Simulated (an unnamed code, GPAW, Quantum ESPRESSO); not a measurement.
# Monolayer T-PbI2: surface electronic structure, part 6 of 8

How far below the vacuum do the levels of monolayer T-PbI2 lie, and where along the normal do they sit?

unnamed code, Quantum ESPRESSO 7.5 and GPAW 26.7.0; DFT, PBE, plane-wave PAW, default files, scalar-relativistic (the session's first sound run).

So far, ionisation potential, upper face (eV): step 3 (relaxing the atoms, PBE) 6.35; step 4 (layer-resolved bands, DOS and potential, PBE) 6.33; step 5 (with spin–orbit coupling, PBE spin-orbit) 6.19; step 7 (Quantum ESPRESSO: planar potential) 6.34.

**10. GPAW, plane waves**

This step: DFT, PBE, PAW datasets of GPAW, plane waves, scalar-relativistic (GPAW 26.7.0).

GPAW, with its own PAW datasets and plane waves, is a further check on the main run's cell.

Contents of run.py:

```python
import json
import numpy as np
from ase import Atoms
from ase.parallel import paropen
from gpaw import GPAW, PW, FermiDirac, Mixer, MixerDif, setup_paths

atoms = Atoms(['I', 'Pb', 'I'],
              cell=[[4.555, 0.0, 0.0], [-2.2775, 3.944746, 0.0], [0.0, 0.0, 18.69781]],
              scaled_positions=[[0.333333, 0.666667, 0.601803], [-0.0, -0.0, 0.5], [0.666667, 0.333333, 0.398197]],
              pbc=(True, True, True))
params = dict(mode=PW(420),
              xc='PBE',
              kpts={'size': (6, 6, 1), 'gamma': True},
              occupations=FermiDirac(0.02),
              nbands=-9,
              maxiter=200,
              txt='gs.txt',
              mixer=Mixer(0.05, 8, 80))
atoms.calc = calc = GPAW(**params)
atoms.get_potential_energy()
ef = calc.get_fermi_level()
nk, ns = len(calc.get_ibz_k_points()), calc.get_number_of_spins()
out = dict(free=atoms.get_potential_energy(force_consistent=True), ef=ef, nel=calc.get_number_of_electrons(), cell=atoms.cell[:], frac=atoms.get_scaled_positions(wrap=False),
           eig=[[calc.get_eigenvalues(k, s) for k in range(nk)] for s in range(ns)], forces=atoms.get_forces(apply_constraint=False))
out['v'] = calc.get_electrostatic_potential().mean(axis=(0, 1))
out['site_potential'] = calc.get_atomic_electrostatic_potentials()
dos = calc.dos(shift_fermi_level=False)
e = ef + np.arange(-30, 12, 0.05)
out['e'], out['dos'] = e - ef, dos.raw_dos(e, width=0.12)
kpts = [[0.333333, 0.333333, 0.0], [0.316667, 0.316667, 0.0], [0.3, 0.3, 0.0], [0.283333, 0.283333, 0.0], ..., [0.35, 0.3, 0.0]]  # list cut here
bands = calc.fixed_density(kpts=kpts, symmetry='off', txt='bands.txt', convergence={'bands': -2})
out['band_e'] = [[bands.get_eigenvalues(k, s) for k in range(len(kpts))] for s in range(ns)]
bands.write('bands.gpw', mode='all')
with paropen('out.json', 'w') as f:
    json.dump(out, f, default=lambda a: a.tolist())
```

Launch:

```bash
> OMP_NUM_THREADS=1 mpirun -n 4 gpaw python run.py > run.log
```

Numbers of over 12 decimals in the logs are rounded to 6 here.

Log:

```text
__  _  _
 | _ |_)|_||  |
 |__||  | ||/\| - 26.7.0

units:  Angstrom and eV
cores:  4
OpenMP: True

Versions:

Paths:

Git-hashes:

OMP_NUM_THREADS: 1

Environment variables:
  GPAW_CPUPY:          False
  GPAW_DEBUG:          False
  GPAW_MPI_BACKEND:    cgpaw
  GPAW_MPI_OPTIONS:    None
  GPAW_NO_C_EXTENSION: False
  GPAW_NO_GPU_MPI:     False
  GPAW_TRACE:          False
  GPAW_USE_GPUS:       False

Input parameters:
  mode=PW(ecut=420.0),
  kpts=MonkhorstPack(size=(6, 6, 1), gamma=True),
  maxiter=200,
  mixer=Pulay(name='pulay', nmaxold=8, beta=0.05, weight=80, sigma=0.015, g_ss=None),
  nbands=-9,
  occupations=Occupations(name='fermi-dirac', width=0.02, fixmagmom=False),
  xc=XC(name='PBE')

Diagonalizing LCAO Hamiltonian
Converting LCAO to pw mode

         I

       Pb
             I

Atoms  # Å, Bohr magnetons
|   | symbol |         x |        y |         z |    initial magnetic moments |
|---|--------|-----------|----------|-----------|-----------------------------|
| 0 |      I | -0.000002 | 2.629832 | 11.252398 | ( 0.0000,  0.0000,  0.0000) |
| 1 |     Pb |  0.000000 | 0.000000 |  9.348905 | ( 0.0000,  0.0000,  0.0000) |
| 2 |      I |  2.277502 | 1.314914 |  7.445412 | ( 0.0000,  0.0000,  0.0000) |

Unit cell  # Å
| periodic |         x |        y |         z |   lengths |     angles |
|----------|-----------|----------|-----------|-----------|------------|
|      yes |  4.555000 | 0.000000 |  0.000000 |  4.555000 |  90.000000 |
|      yes | -2.277500 | 3.944746 |  0.000000 |  4.555000 |  90.000000 |
|      yes |  0.000000 | 0.000000 | 18.697810 | 18.697810 | 119.999998 |

Number of symmetries: 2
Symmetry operations  # r_c * U_cc + t_c -> r_c
|   | kind |            matrix            |
|---|------|------------------------------|
| 0 |  E   |  1, 0, 0,  0, 1, 0,  0, 0, 1 |
| 1 |  i   | -1, 0, 0,  0,-1, 0,  0, 0,-1 |

BZ-sampling:
  Number of BZ points: 36
  Number of IBZ points: 20

  Monkhorst-Pack size: [6, 6, 1]
  Monkhorst-Pack shift: [0.083333, 0.083333, 0.0]

K-points  # in reciprocal-cell coordinates
|     |                                coordinates |     weight |
|-----|--------------------------------------------|------------|
|   0 | (  0.00000000,   0.00000000,   0.00000000) | 0.02777778 |
|   1 | (  0.00000000,   0.16666667,   0.00000000) | 0.05555556 |
|   2 | (  0.00000000,   0.33333333,   0.00000000) | 0.05555556 |
|   3 | (  0.00000000,   0.50000000,   0.00000000) | 0.02777778 |
|   4 | (  0.16666667,  -0.33333333,   0.00000000) | 0.05555556 |
|   5 | (  0.16666667,  -0.16666667,   0.00000000) | 0.05555556 |
|   6 | (  0.16666667,   0.00000000,   0.00000000) | 0.05555556 |
|   7 | (  0.16666667,   0.16666667,   0.00000000) | 0.05555556 |
|   8 | (  0.16666667,   0.33333333,   0.00000000) | 0.05555556 |
|   9 | (  0.16666667,   0.50000000,   0.00000000) | 0.05555556 |
| ... |                                            |            |
|  19 | (  0.50000000,   0.50000000,   0.00000000) | 0.02777778 |

Plane wave coefficients: 6621
Cutoff: 420.0 eV

Spin-components: 1 (collinear spins)
Bands:           23
Projectors:      16
Spin-degeneracy: 2
Datatype:        complex128

  Storage: CPU
  Wave functions: 48_730_560 bytes (12_182_640 per core)
  Projectors: 48_730_560 bytes (12_182_640 per core)

Parallelization:
  kpt:    4
  domain: 1
  band:   1

Density:
  Valence electrons: 28.0
  Components: 1
  Grid points: [24 24 90]
  Charge: 0.0  # |e|

Potential:
  Grid points: [24 24 90]

species:
  I:
    name:    Iodine
    Z:       53.0
    valence: 7
    core:    46
    charge:  0.0  # [|e|]
    file:    I.PBE.gz
    compensation charges:
      type: gauss
      rc: 0.37  # [Å]
      lmax: 2
    cutoffs:
      filter: 2.06  # [Å]
      core: 2.90  # [Å]
    projectors
    | kind |    occ | energy [eV] | rcut [Å] |
    |------|--------|-------------|----------|
    |   5s |  2.000 |     -17.382 |    1.164 |
    |   5p |  5.000 |      -7.088 |    1.164 |
    |    s |        |       9.829 |    1.164 |
    |    p |        |      20.123 |    1.164 |
    |    d |        |       0.000 |    1.164 |

    Using partial waves for I as LCAO basis

  Pb:
    name:    Lead
    Z:       82.0
    valence: 14
    core:    68
    charge:  0.0  # [|e|]
    file:    Pb.PBE.gz
    compensation charges:
      type: gauss
      rc: 0.38  # [Å]
      lmax: 2
    cutoffs:
      filter: 2.36  # [Å]
      core: 2.43  # [Å]
    projectors
    | kind |    occ | energy [eV] | rcut [Å] |
    |------|--------|-------------|----------|
    |   6s |  2.000 |     -11.969 |    1.259 |
    |   6p |  2.000 |      -3.506 |    1.275 |
    |   5d | 10.000 |     -21.211 |    1.217 |
    |    s |        |      15.243 |    1.259 |
    |    p |        |      23.705 |    1.275 |
    |    d |        |       6.001 |    1.217 |

    Using partial waves for Pb as LCAO basis

Reference energy: -954356.054697  # eV

eigensolver:
  PPCG
  Converge bands: occupied
  niter=2

density mixing:
  Pulay-Mixer
  Linear mixing parameters: 0.05
  Old densities: 8
  Fourier metric: weight=80, sigma=0.015

occupation numbers:
  Fermi-Dirac:
    width: 0.0200  # eV

poisson solver:
  ecut: 3360.0  # eV

xc functional:
  name: PBE with 2 nearest neighbor stencil

convergence criteria:
- Maximum [total energy] change in last 3 cyles: 0.0005 eV / valence electron
- Maximum integral of absolute [dens]ity change: 0.0001 electrons / valence electron
- Maximum integral of absolute [eigenst]ate change: 4e-08 eV^2 / valence electron
maximum number of iterations: 200

SCF iterations
|iter     |      energy | eigst |  dens |
|---------|-------------|-------|-------|
|iter:   1|   -8.929301 | -0.33 |       |
|iter:   2|   -8.876811 | -2.25 | -1.35 |
|iter:   3|   -8.739235 | -2.15 | -1.40 |
|iter:   4|   -8.737238 | -2.91 | -1.65 |
|iter:   5|   -8.735794c| -3.66 | -1.76 |
|iter:   6|   -8.743139c| -3.74 | -2.09 |
|iter:   7|   -8.737335c| -3.58 | -2.21 |
|iter:   8|   -8.737538c| -5.09 | -2.96 |
|iter:   9|   -8.737294c| -5.65 | -2.84 |
|iter:  10|   -8.737294c| -6.78 | -3.50 |
|iter:  11|   -8.737280c| -5.72 | -3.49 |
|iter:  12|   -8.737280c| -7.66c| -4.11c|

Converged in 12 steps
Energy contributions relative to reference atoms: (reference = -954356.054697)

Energy contributions:
  Kinetic:          21.582437
  Coulomb:         -22.424141
  Zero:             -0.007760
  External:          0.000000
  Xc:               -7.887816
  Entropy:           0.000000
  Spinorbit:         0.000000
  ----------------------------
  Free energy:      -8.737280
  Extrapolated:     -8.737280

dipole moment: (-9.635606, -16.689360, 0.000177)  # |e|*Ang

Fermi level: -1.394
Eigenvalues  # (at kpt = [0.000, 0.000, 0.000])
| band index |      eig [eV] | occ [0-2] |
|------------|---------------|-----------|
|          0 |       -18.986 |     2.000 |
|        ... |               |           |
|          6 |       -14.333 |     2.000 |
|          7 |        -9.624 |     2.000 |
|          8 |        -4.189 |     2.000 |
|          9 |        -3.817 |     2.000 |
|         10 |        -3.817 |     2.000 |
|         11 |        -3.581 |     2.000 |
|         12 |        -3.581 |     2.000 |
|         13 |        -3.408 |     2.000 |
|         14 |        -0.478 |     0.000 |
|         15 |         0.439 |     0.000 |
|         16 |         0.439 |     0.000 |
|         17 |         2.615 |     0.000 |
|         18 |         2.928 |     0.000 |
|         19 |         3.628 |     0.000 |
|         20 |         4.113 |     0.000 |
|         21 |         4.906 |     0.000 |
|         22 |         4.906 |     0.000 |

Gap: 2.586 eV
Transition (v -> c):
  (s=0, k=5, n=13, [0.17, -0.17, 0.00]) -> (s=0, k=0, n=14, [0.00, 0.00, 0.00])
Direct/indirect transitions are different
Direct gap: 2.930 eV
Transition at: (s=0, k=0, n=13, [0.00, 0.00, 0.00])

Forces  # eV/Ang
|        x |        y |        z |
|----------|----------|----------|
| -0.00000 | -0.00000 |  0.07094 |  # I    0
|  0.00000 |  0.00000 |  0.00000 |  # Pb   1
|  0.00000 |  0.00000 | -0.07094 |  # I    2

```

This step gave:

```yaml
free_energy: -8.737 eV
fermi_energy: -1.394 eV
gap_on_the_k_mesh: 2.586 eV
ionisation_potential_upper_face: 6.326 eV
upper_vacuum_level_less_the_lowest_empty_level_kohn_sham_affinity: 3.761 eV
ionisation_potential_lower_face: 6.326 eV
gap_on_the_path: 2.565 eV
```

A(k,E), total over k along the path and E. Zero: valence-band maximum.

Ten even steps from '_' (0.01 eV⁻¹) to '@' (5.29 eV⁻¹), each cell a mean:
```
____________________..::----..__________..::::::::__________
____________________________________________________________
------::....__________________________..............::------
++++++++++++==----::..______..::--++++++==++++++++==++++++++
____....::::==++**++++++++++++==--::::::::::::::--::..______
__________________::--::::::--::::....______________________
________________________....________________________________
____________________________________________________________
____________________________________________________________
____________________________________________________________
........::::::::::::::..__..::::::::..__________________....
::::::::::......--==**%%@@%%**==----==++++++======----::::::
++++++++++++**##**##@@@@%%%%@@@@##++==========++++++++++++++
____..::------==**++::........--==++++++++======--::..______
--====----++++--________________..::--....::::::::==++++==--
++++++==::..__________________________::--::::..::::----++++
____________________________________________........________
____________________________________________________________
____________________________________________________________
____________________________________________________________
____________________________________________________________
____________________________________________________________
```
Columns: k along the path (Å⁻¹) from 0 to 2.18; rows upwards: E (eV) from -6.03 to 5.77.

Peaks of A(k,E) at the labelled points: for each region the eleven nearest the zero at most, each over 6 % of that point's highest, and the highest may be left out; weight and spread sum the levels within three half widths or 0.3 eV, so near peaks share levels. Peaks of the spectral function, the first 40 of 61 rows:

```tsv
point	weight on	E (eV)	A (1/eV)	weight near the peak	rms spread of levels (eV)
K	total	-2.41	8.355	3	0.104
K	total	-2.19	4.969	3	0.104
K	total	-0.93	7.994	2	0
K	total	-0.17	4.085	1	0
K	total	3.85	7.965	2	0
K	total	4.53	4.091	1	0
K	top	-2.41	2.161	0.833	0.107
K	top	-2.19	1.538	0.833	0.107
K	top	-0.93	2.629	0.658	0
K	top	-0.17	1.449	0.356	0
K	top	3.85	1.475	0.369	0
K	top	4.53	0.903	0.221	0
K	middle	-2.41	1.752	0.487	0.066
K	middle	-0.93	0.633	0.157	0
K	middle	-0.17	0.578	0.142	0
K	middle	3.85	3.408	0.861	0
K	middle	4.53	0.583	0.135	0
Γ	total	-1.13	4.487	1	0
Γ	total	-0.75	9.112	4	0.118
Γ	total	-0.51	9.506	5	0.157
Γ	total	-0.37	5.804	3	0.081
Γ	total	2.59	4.055	1	0
Γ	total	3.51	7.956	2	0
Γ	total	5.69	4.229	1	0
Γ	top	-1.13	1.317	0.288	0
Γ	top	-0.75	3.042	1.402	0.118
Γ	top	-0.51	3.355	1.628	0.147
Γ	top	2.59	0.779	0.193	0
Γ	top	3.51	0.869	0.217	0
Γ	top	5.69	1.39	0.328	0
Γ	middle	-1.13	0.431	0.098	0
Γ	middle	-0.75	0.744	0.242	0.11
Γ	middle	-0.35	0.928	0.288	0.076
Γ	middle	2.59	0.615	0.146	0
Γ	middle	3.51	4.07	1.029	0
Γ	middle	5.69	0.275	0.066	0
M	total	-2.83	4.036	1	0
M	total	-1.79	4.75	2	0.087
M	total	-1.61	4.766	2	0.087
M	total	-0.91	4.666	2	0.125
```

From the valence-band maximum. Table of planar mean, electrostatic potential by z:

```tsv
z (Å)	planar mean, electrostatic potential (eV)
0.0	6.33
0.5	6.33
1.0	6.33
1.5	6.33
2.0	6.33
2.5	6.33
3.0	6.33
3.5	6.33
4.0	6.32
4.5	6.32
5.0	6.29
5.5	6.19
6.0	5.70
6.5	3.63
7.0	-3.38
7.5	-9.95
8.0	-2.69
8.5	-0.189
9.0	-6.58
9.5	-9.51
10.0	-1.82
10.5	-0.558
11.0	-7.86
11.5	-7.35
12.0	1.67
12.5	5.20
13.0	6.07
13.5	6.27
14.0	6.31
14.5	6.32
15.0	6.33
15.5	6.33
16.0	6.33
16.5	6.33
17.0	6.33
17.5	6.33
18.0	6.33
18.5	6.33
```

The DOS has structure finer than the step of the table below, so its rows give means over 0.5 eV, whole bins alone (the curve runs from -17.3 to 7.22 eV). Peaks (eV: height): -15.88: 43.3, -11.08: 9.69, -0.98: 9.71, 3.62: 7.8.

The DOS by E, zero at the valence-band maximum; means over each step:

```tsv
E (eV)	DOS (states/eV/cell)
-17.0	0
-16.5	0.0122
-16.0	18.7
-15.5	1.31
-15.0	0
-14.5	0
-14.0	0
-13.5	0
-13.0	0
-12.5	0
-12.0	0.176
-11.5	2.83
-11.0	4.99
-10.5	0.00238
-10.0	0
-9.5	0
-9.0	0
-8.5	0
-8.0	0
-7.5	0.110
-7.0	3.07
-6.5	0.818
-6.0	7.0e-5
-5.5	0
-5.0	0
-4.5	0
-4.0	0
-3.5	0
-3.0	0.406
-2.5	2.48
-2.0	4.03
-1.5	3.40
-1.0	6.88
-0.5	4.34
0.0	2.46
0.5	0.00594
1.0	0
1.5	0
2.0	6.0e-5
2.5	0.106
3.0	1.20
3.5	4.18
4.0	5.27
4.5	1.23
5.0	0.00283
5.5	0.330
6.0	2.73
6.5	3.06
```

Levels are drawn here with a half width of 0.08 eV, so heights of A(k,E) don't compare between steps with other widths.

[end of part 6 of 8]

[Logs are printed without paths, hosts, clocks, repeated set-up lines and the standing remarks that a program may print on its own settings, such as how far it seeks lower states.]

[Hosts, paths, dates, database ids (printed as entryN), source tags and the programs' standing remarks are cut or masked in the printed files.]

[Maps of the electrostatic potential energy from the unnamed code leave out the sawtooth potential of an applied field or a dipole correction, so their vacuum need not be flat; work functions include it.]
